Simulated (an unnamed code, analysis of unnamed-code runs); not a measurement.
**A hop of F in BaLiF3 (Pm-3m), charge 0**

Aim: the barrier of one jump in BaLiF3 (Pm-3m) at charge 0: F_i by the interstitialcy path. The model is a cell of 80 host atoms with 1 F put in; F is the atom that moves.

Calculated with the unnamed code; plane-wave PAW DFT, PBEsol; nudged elastic band between two relaxed defect structures.

## 1. Starting point

The cell holds 81 atoms: 16 Ba, 16 Li and 49 F. Cell: a = 11.197 Å, b = 11.197 Å, c = 11.197 Å, α = 60.0°, β = 60.0°, γ = 60.0°. It derives from BaLiF3 (space group Pm-3m). Nearest the centre at fractional (0.562, 0.312, 0.688): F81 at 0.99 Å, F55 at 0.99 Å, Ba52 at 2.21 Å, F58 at 2.21 Å, Ba71 at 2.21 Å, F77 at 2.21 Å, Li53 at 2.21 Å, Li14 at 2.21 Å.

The cell's shortest repeat is 11.2 Å.

## 2. Relaxation of the start point, charge 0

A barrier is counted from a minimum, so both ends are relaxed first. Small random displacements break the symmetry of the ideal sites, so that the defect can distort if it gains by it. The cell holds an odd number of electrons, so the run is spin-polarised with the moment held at 1 μB.

Contents of q0_M1.start/input.yaml:

```yaml
crystal:
  lattice:
    - [0.0, 7.91722014, 7.91722014]
    - [7.91722014, 0.0, 7.91722014]
    - [7.91722014, 7.91722014, 0.0]
  atoms:
    - { symbol: Ba, position: [0.0, 0.0, 0.0] }
    - { symbol: Ba, position: [0.25, 0.25, 0.25] }
    - { symbol: Li, position: [0.125, 0.125, 0.125] }
    - { symbol: Li, position: [0.375, 0.375, 0.375] }
    - { symbol: F, position: [0.0, 0.25, 0.25] }
    - { symbol: F, position: [0.25, 0.0, 0.0] }
    - { symbol: F, position: [0.0, 0.0, 0.25] }
    - { symbol: F, position: [0.25, 0.25, 0.0] }
    - { symbol: F, position: [0.0, 0.25, 0.0] }
    - { symbol: F, position: [0.25, 0.0, 0.25] }
    - { symbol: Ba, position: [0.0, 0.0, 0.5] }
    - { symbol: Ba, position: [0.25, 0.25, 0.75] }
    - { symbol: Li, position: [0.125, 0.125, 0.625] }
    - { symbol: Li, position: [0.375, 0.375, 0.875] }
    - { symbol: F, position: [0.0, 0.25, 0.75] }
    - { symbol: F, position: [0.25, 0.0, 0.5] }
    - { symbol: F, position: [0.0, 0.0, 0.75] }
    - { symbol: F, position: [0.25, 0.25, 0.5] }
    - { symbol: F, position: [0.0, 0.25, 0.5] }
    - { symbol: F, position: [0.25, 0.0, 0.75] }
    - { symbol: Ba, position: [0.0, 0.5, 0.0] }
    - { symbol: Ba, position: [0.25, 0.75, 0.25] }
    - { symbol: Li, position: [0.125, 0.625, 0.125] }
    - { symbol: Li, position: [0.375, 0.875, 0.375] }
    - { symbol: F, position: [0.0, 0.75, 0.25] }
    - { symbol: F, position: [0.25, 0.5, 0.0] }
    - { symbol: F, position: [0.0, 0.5, 0.25] }
    - { symbol: F, position: [0.25, 0.75, 0.0] }
    - { symbol: F, position: [0.0, 0.75, 0.0] }
    - { symbol: F, position: [0.25, 0.5, 0.25] }
    - { symbol: Ba, position: [0.0, 0.5, 0.5] }
    - { symbol: Ba, position: [0.25, 0.75, 0.75] }
    - { symbol: Li, position: [0.125, 0.625, 0.625] }
    - { symbol: Li, position: [0.375, 0.875, 0.875] }
    - { symbol: F, position: [0.0, 0.75, 0.75] }
    - { symbol: F, position: [0.25, 0.5, 0.5] }
    - { symbol: F, position: [0.0, 0.5, 0.75] }
    - { symbol: F, position: [0.25, 0.75, 0.5] }
    - { symbol: F, position: [0.0, 0.75, 0.5] }
    - { symbol: F, position: [0.25, 0.5, 0.75] }
    - { symbol: Ba, position: [0.5, 0.0, 0.0] }
    - { symbol: Ba, position: [0.75, 0.25, 0.25] }
    - { symbol: Li, position: [0.625, 0.125, 0.125] }
    - { symbol: Li, position: [0.875, 0.375, 0.375] }
    - { symbol: F, position: [0.5, 0.25, 0.25] }
    - { symbol: F, position: [0.75, 0.0, 0.0] }
    - { symbol: F, position: [0.5, 0.0, 0.25] }
    - { symbol: F, position: [0.75, 0.25, 0.0] }
    - { symbol: F, position: [0.5, 0.25, 0.0] }
    - { symbol: F, position: [0.75, 0.0, 0.25] }
    - { symbol: Ba, position: [0.5, 0.0, 0.5] }
    - { symbol: Ba, position: [0.75, 0.25, 0.75] }
    - { symbol: Li, position: [0.625, 0.125, 0.625] }
    - { symbol: Li, position: [0.875, 0.375, 0.875] }
    - { symbol: F, position: [0.5, 0.25, 0.75] }
    - { symbol: F, position: [0.75, 0.0, 0.5] }
    - { symbol: F, position: [0.5, 0.0, 0.75] }
    - { symbol: F, position: [0.75, 0.25, 0.5] }
    - { symbol: F, position: [0.5, 0.25, 0.5] }
    - { symbol: F, position: [0.75, 0.0, 0.75] }
    - { symbol: Ba, position: [0.5, 0.5, 0.0] }
    - { symbol: Ba, position: [0.75, 0.75, 0.25] }
    - { symbol: Li, position: [0.625, 0.625, 0.125] }
    - { symbol: Li, position: [0.875, 0.875, 0.375] }
    - { symbol: F, position: [0.5, 0.75, 0.25] }
    - { symbol: F, position: [0.75, 0.5, 0.0] }
    - { symbol: F, position: [0.5, 0.5, 0.25] }
    - { symbol: F, position: [0.75, 0.75, 0.0] }
    - { symbol: F, position: [0.5, 0.75, 0.0] }
    - { symbol: F, position: [0.75, 0.5, 0.25] }
    - { symbol: Ba, position: [0.5, 0.5, 0.5] }
    - { symbol: Ba, position: [0.75, 0.75, 0.75] }
    - { symbol: Li, position: [0.625, 0.625, 0.625] }
    - { symbol: Li, position: [0.875, 0.875, 0.875] }
    - { symbol: F, position: [0.5, 0.75, 0.75] }
    - { symbol: F, position: [0.75, 0.5, 0.5] }
    - { symbol: F, position: [0.5, 0.5, 0.75] }
    - { symbol: F, position: [0.75, 0.75, 0.5] }
    - { symbol: F, position: [0.5, 0.75, 0.5] }
    - { symbol: F, position: [0.75, 0.5, 0.75] }
    - { symbol: F, position: [0.625, 0.375, 0.625] }
basis:
  ecutwfc: 420
  xc_grid: 2
hamiltonian:
  xc: pbesol
kpoints:
  mp_grid: { grid: [1, 1, 1], shift: [0.25, 0.25, 0.25] }
magnetization:
  spin_polarized: true
  initial_magnetization: 1
  spin_locking: { lock_magnetization: hard }
scf:
  occupations: { method: fixed }
  max_iter: 150
output:
  forces: true
relax:
  f_tol: 0.02
  max_steps: 70
  random_displacement: { amplitude: 0.03, seed: 6549 }
```

The run is started by

```bash
dft run input.yaml --threads 32 --pin off --max-ram 84787MiB --backend cuda --events-out ev --progress --plain --runs-dir out --max-vram 78GiB
```

Numbers of over 12 decimals in the logs are rounded to 6 here.

The program printed:

```text
[... repeated set-up lines and file paths are left out, and long positions are rounded to six places ...]
The last accepted step is kept in <dir> (removed where the run ends without a failure and the disk answers)
Engine: dft, aarch64-unknown-linux-gnu
Pseudopotentials: kind: paw
Pseudopotential: Ba, paw, valence charge 10, recommended cutoff 420 eV (normal), Ba.paw
Pseudopotential: Li, paw, valence charge 3, recommended cutoff 420 eV (normal), Li.paw
Pseudopotential: F, paw, valence charge 7, recommended cutoff 420 eV (normal), F.paw
Functional definition: PBEsol
  exchange = pbesol_x
  correlation = pbesol_c
[...]
Crystal: 81 atoms, lattice volume = 992.540 Å³
Basis set: ecut = 420 eV, 19579 PW (Γ), exchange–correlation on 150×150×150 points (8 copies of the dense FFT grid, shifted against one another)
Bands: 357, of which v1, the nominal top of the filled ones, is band 276 counted from 1 (275 counted from 0)
Symmetry: 1 space group operations
k-points: 1
Non-local potential: Ba, projectors of the file, l = 0: 3, l = 1: 2, l = 2: 2, l = 3: 2
Non-local potential: Li, projectors of the file, l = 0: 3, l = 1: 2, l = 2: 1
Non-local potential: F, projectors of the file, l = 0: 2, l = 1: 2, l = 2: 1
PAW form: soft (Blöchl's): semilocal exchange-correlation on the pseudo side does not see the compensation charge
PAW frozen core: Ba, regenerated for the run's functional, and the local potential with it (the file was generated under x = pbe(κ = 0.804, μ = 0.219515), c = pbe(β = 0.066725))
PAW frozen core: F, regenerated for the run's functional, and the local potential with it (the file was generated under x = pbe(κ = 0.804, μ = 0.219515), c = pbe(β = 0.066725))
PAW one-centre angular grid: Ba, 194 points (default); XC on 64 Gauss nodes
PAW one-centre angular grid: Li, 110 points (default); XC on 64 Gauss nodes
PAW one-centre angular grid: F, 110 points (default); XC on 64 Gauss nodes
Initial density: superposition of atomic densities (chi_scale 0.1, normalization cell, long waves kept (reshape's long-wave potential 0.23 eV rms))
Starting moments: Σ|m| = 1 μB on 81 of 81 sites
Initial wavefunctions: pseudopotential atomic-orbital guess
[...]
Functional: x = pbesol(κ = 0.804, μ = 0.123457), c = pbesol(β = 0.046)
SCF iter   1: F=—  HF=-136459.891543 eV  |F-HF|=—  |Δ(HF+E_count)|=         —  Δρ=7.13e-2 (↑6.84e-2 ↓7.13e-2)  dr2=1.80e2  dr2_m=5.81e-1  M=1.000 μB ∫|m|=1.070 μB  β_m=0.30  ethr=3.10e-3  ⟨swp⟩=6.0  Hψ=2572  notcnv=0  defer=158
preconditioner: auto → Resta (q_TF=auto, 2.473 Å⁻¹)  ε∞=4.3  [insulator: Δε(μ)=0.189 eV  Ē_g=14.418 eV  n_scr=258 (ndim 8)  ℏωp=26.0 eV  f_vac=0.000  ε∞_Penn≈4.3]
spin=Collinear: Resta preconditioning applied to the charge; magnetization (m = ρ↑ − ρ↓) channel mixes plain (no charge-response kernel on spin).
SCF iter   2: F=—  HF=-136420.394056 eV  |F-HF|=—  |Δ(HF+E_count)|=    3.95e1  Δρ=2.80e-2 (↑2.20e-2 ↓2.80e-2)  dr2=3.27e1  dr2_m=7.08e-1  M=1.000 μB ∫|m|=1.087 μB  β_m=0.37  ethr=3.10e-3  ⟨swp⟩=3.0  Hψ=1239  notcnv=0  defer=158
[...]
SCF iter  27: F=-136410.089172 eV  HF=-136410.089172 eV  |F-HF|=3.16e-7  |Δ(HF+E_count)|=   4.97e-8  Δρ=7.32e-6 (↑6.65e-7 ↓7.32e-6)  dr2=3.94e-7  dr2_m=1.17e-7  M=1.000 μB ∫|m|=1.093 μB  ethr=5.11e-10  ⟨swp⟩=2.0  Hψ=1206  notcnv=0
SCF 1 converged in 27 iterations: F = -136410.089172 eV  dr2 = 3.94e-7
  greatest PAW one-centre occupation: 1.000 electrons in one spin orbital (limit 2), on the Li atom at site 62 (counted from 0), in its partial waves of l = 0
relax step   1: F+E_penalty+E_count = -136410.08917198 eV  Δ(F+E_penalty+E_count) = +0.000e0 eV  max|allowed force component| = 9.644e0 eV/Å  Δτ_max = 0.0000 Å  (27 SCF iters, dr2 threshold 1.00e-5 eV, accepted)
[... the SCF cycles and remarks between the steps are left out from here to the last step ...]
relax step   2: F+E_penalty+E_count = -136412.67339362 eV  Δ(F+E_penalty+E_count) = -2.584e0 eV  max|allowed force component| = 3.104e0 eV/Å  Δτ_max = 0.1949 Å  (15 SCF iters, dr2 threshold 1.00e-4 eV, accepted)
relax step   4: F+E_penalty+E_count = -136414.06927812 eV  Δ(F+E_penalty+E_count) = -3.483e-1 eV  max|allowed force component| = 3.506e-1 eV/Å  Δτ_max = 0.2000 Å  (8 SCF iters, dr2 threshold 1.00e-4 eV, accepted)
relax step   6: F+E_penalty+E_count = -136414.02768117 eV  Δ(F+E_penalty+E_count) = +5.048e-2 eV  max|allowed force component| = 2.239e-1 eV/Å  Δτ_max = 0.2000 Å  (9 SCF iters, dr2 threshold 1.07e-5 eV, rejected (line search))
relax step   8: F+E_penalty+E_count = -136414.11730417 eV  Δ(F+E_penalty+E_count) = -5.597e-3 eV  max|allowed force component| = 8.779e-2 eV/Å  Δτ_max = 0.1000 Å  (10 SCF iters, accepted)
relax step  10: F+E_penalty+E_count = -136414.12617774 eV  Δ(F+E_penalty+E_count) = -5.426e-3 eV  max|allowed force component| = 8.394e-2 eV/Å  Δτ_max = 0.1090 Å  (9 SCF iters, dr2 threshold 5.84e-7 eV, accepted)
relax step  12: F+E_penalty+E_count = -136414.16449598 eV  Δ(F+E_penalty+E_count) = -3.370e-2 eV  max|allowed force component| = 3.787e-1 eV/Å  Δτ_max = 0.2000 Å  (7 SCF iters, dr2 threshold 5.47e-5 eV, accepted)
relax step  14: F+E_penalty+E_count = -136414.38814129 eV  Δ(F+E_penalty+E_count) = -1.234e-1 eV  max|allowed force component| = 3.388e-1 eV/Å  Δτ_max = 0.1971 Å  (8 SCF iters, dr2 threshold 1.00e-4 eV, accepted)
relax step  16: F+E_penalty+E_count = -136414.49394660 eV  Δ(F+E_penalty+E_count) = -1.005e-1 eV  max|allowed force component| = 3.812e-1 eV/Å  Δτ_max = 0.2000 Å  (7 SCF iters, dr2 threshold 1.00e-4 eV, accepted)
relax step  18: F+E_penalty+E_count = -136414.52993397 eV  Δ(F+E_penalty+E_count) = -2.241e-2 eV  max|allowed force component| = 3.219e-2 eV/Å  Δτ_max = 0.0730 Å  (7 SCF iters, dr2 threshold 1.77e-5 eV, accepted)
[...]
relax step  20: F+E_penalty+E_count = -136414.53092414 eV  Δ(F+E_penalty+E_count) = -1.824e-4 eV  max|allowed force component| = 5.067e-3 eV/Å  Δτ_max = 0.0050 Å  (7 SCF iters, accepted)
[...]
- { symbol: F, position: [0.004857, 0.749830, 0.244871] }
    - { symbol: F, position: [0.248419, 0.494640, 0.001445] }
    - { symbol: F, position: [0.001432, 0.498558, 0.248283] }
    - { symbol: F, position: [0.254242, 0.747709, -0.004740] }
    - { symbol: F, position: [0.000779, 0.749073, -0.001909] }
    - { symbol: F, position: [0.251642, 0.498356, 0.248906] }
    - { symbol: Ba, position: [0.001815, 0.499680, 0.497228] }
    - { symbol: Ba, position: [0.237262, 0.758699, 0.747145] }
    - { symbol: Li, position: [0.126619, 0.622109, 0.624212] }
    - { symbol: Li, position: [0.376963, 0.875529, 0.872760] }
    - { symbol: F, position: [7.008399046126712e-5, 0.749495, 0.748204] }
    - { symbol: F, position: [0.251032, 0.499290, 0.497072] }
    - { symbol: F, position: [0.001410, 0.498595, 0.748309] }
    - { symbol: F, position: [0.251020, 0.749049, 0.498220] }
    - { symbol: F, position: [0.003061, 0.749461, 0.496968] }
    - { symbol: F, position: [0.245515, 0.497769, 0.752338] }
    - { symbol: Ba, position: [0.500990, -0.004127, 0.001016] }
    - { symbol: Ba, position: [0.753112, 0.246655, 0.249528] }
    - { symbol: Li, position: [0.625483, 0.123100, 0.123181] }
    - { symbol: Li, position: [0.873995, 0.374954, 0.375718] }
    - { symbol: F, position: [0.501714, 0.248107, 0.249603] }
    - { symbol: F, position: [0.752567, -0.002531, -0.001244] }
    - { symbol: F, position: [0.501389, -0.001378, 0.248292] }
    - { symbol: F, position: [0.751696, 0.248255, -0.001482] }
    - { symbol: F, position: [0.497162, 0.245588, 0.004619] }
    - { symbol: F, position: [0.752741, -0.000343, 0.246705] }
    - { symbol: Ba, position: [0.501780, 0.001274, 0.495735] }
    - { symbol: Ba, position: [0.765621, 0.238464, 0.749584] }
    - { symbol: Li, position: [0.625741, 0.121711, 0.623962] }
    - { symbol: Li, position: [0.876128, 0.375152, 0.872475] }
    - { symbol: F, position: [0.487206, 0.221622, 0.762526] }
    - { symbol: F, position: [0.752959, -0.000400, 0.496681] }
    - { symbol: F, position: [0.501602, -0.001714, 0.748105] }
    - { symbol: F, position: [0.748343, 0.249638, 0.501593] }
    - { symbol: F, position: [0.502118, 0.249480, 0.495579] }
    - { symbol: F, position: [0.754251, -0.002866, 0.747588] }
    - { symbol: Ba, position: [0.502534, 0.493158, 0.012116] }
    - { symbol: Ba, position: [0.752554, 0.748969, 0.247841] }
    - { symbol: Li, position: [0.627934, 0.625071, 0.121052] }
    - { symbol: Li, position: [0.877556, 0.873933, 0.372166] }
    - { symbol: F, position: [0.500978, 0.749103, 0.247106] }
    - { symbol: F, position: [0.751744, 0.498047, -0.000497] }
    - { symbol: F, position: [0.501410, 0.498586, 0.248283] }
    - { symbol: F, position: [0.751616, 0.748266, -0.001325] }
    - { symbol: F, position: [0.500625, 0.747746, 0.001095] }
    - { symbol: F, position: [0.751103, 0.498887, 0.247759] }
    - { symbol: Ba, position: [0.500170, 0.504195, 0.484418] }
    - { symbol: Ba, position: [0.753934, 0.749135, 0.747895] }
    - { symbol: Li, position: [0.638964, 0.632235, 0.610739] }
    - { symbol: Li, position: [0.874074, 0.872607, 0.875014] }
    - { symbol: F, position: [0.515047, 0.774930, 0.734633] }
    - { symbol: F, position: [0.754488, 0.502755, 0.495080] }
    - { symbol: F, position: [0.482367, 0.582957, 0.766759] }
    - { symbol: F, position: [0.758757, 0.750079, 0.491116] }
    - { symbol: F, position: [0.505652, 0.751721, 0.491978] }
    - { symbol: F, position: [0.757261, 0.499504, 0.744322] }
    - { symbol: F, position: [0.520680, 0.413583, 0.729615] }
```

Elapsed: 18 s, on 1 × NVIDIA GB200 with 32 threads of Arm Neoverse V2, shared host; peak memory 1.4 GiB.

Relaxation path:

```tsv
step	energy less that of the first step (eV)	largest force component (eV/Å)
1	0.0000	9.6436
2	-2.5842	3.1043
3	-3.6319	1.5885
4	-3.9801	0.3506
5	-3.9890	0.4134
6	-3.9385	0.2239
7	-4.0225	0.0622
8	-4.0281	0.0878
9	-4.0316	0.0461
10	-4.0370	0.0839
11	-4.0416	0.2340
12	-4.0753	0.3787
13	-4.1756	0.4622
14	-4.2990	0.3388
15	-4.3043	0.8577
16	-4.4048	0.3812
17	-4.4184	0.2993
18	-4.4408	0.0322
19	-4.4416	0.0227
20	-4.4418	0.0051
```

Relaxation step 6 was tried and not accepted.

The atoms that moved most (Å, from the sites as typed, ahead of the random displacement, the mean shift of all atoms taken out):

```tsv
atom	dx	dy	dz	length
F81	1.134	0.005	-0.520	1.247
F77	0.789	-0.005	0.517	0.944
F55	-0.126	0.000	-0.326	0.349
F75	0.076	0.000	0.317	0.326
Li73	-0.056	0.000	0.168	0.177
Li14	0.006	0.000	-0.168	0.168
Ba52	-0.095	0.123	0.032	0.158
Ba71	-0.090	-0.120	0.035	0.154
```

Neighbours of F81 at the end:

```tsv
atom	distance (Å)
Li14	1.836
F77	1.937
F55	2.184
Ba52	2.493
Ba71	2.496
F49	2.642
F40	2.645
Li73	2.782
F76	2.804
```

This step gave:

```
free energy                                                                                       : -136414.5309 eV
total moment                                                                                      : 1 μB
integral of the absolute spin density                                                             : 1.104 μB
spin contamination                                                                                : 0.002058
r.m.s. move of the farther half of the atoms                                                      : 0.02295 Å
largest move from the ideal geometry of this structure, a common shift of the far atoms taken out : 1.270 Å
```

The relaxation gained 4.442 eV and ended with a largest force component of 0.0051 eV/Å.

(Part 1 of 3 ends here.)

[Logs are printed without paths, hosts, clocks, repeated set-up lines and the standing remarks that a program may print on its own settings, such as how far it seeks lower states.]

[Hosts, paths, dates, database ids (printed as entryN), source tags and the programs' standing remarks are cut or masked in the printed files.]
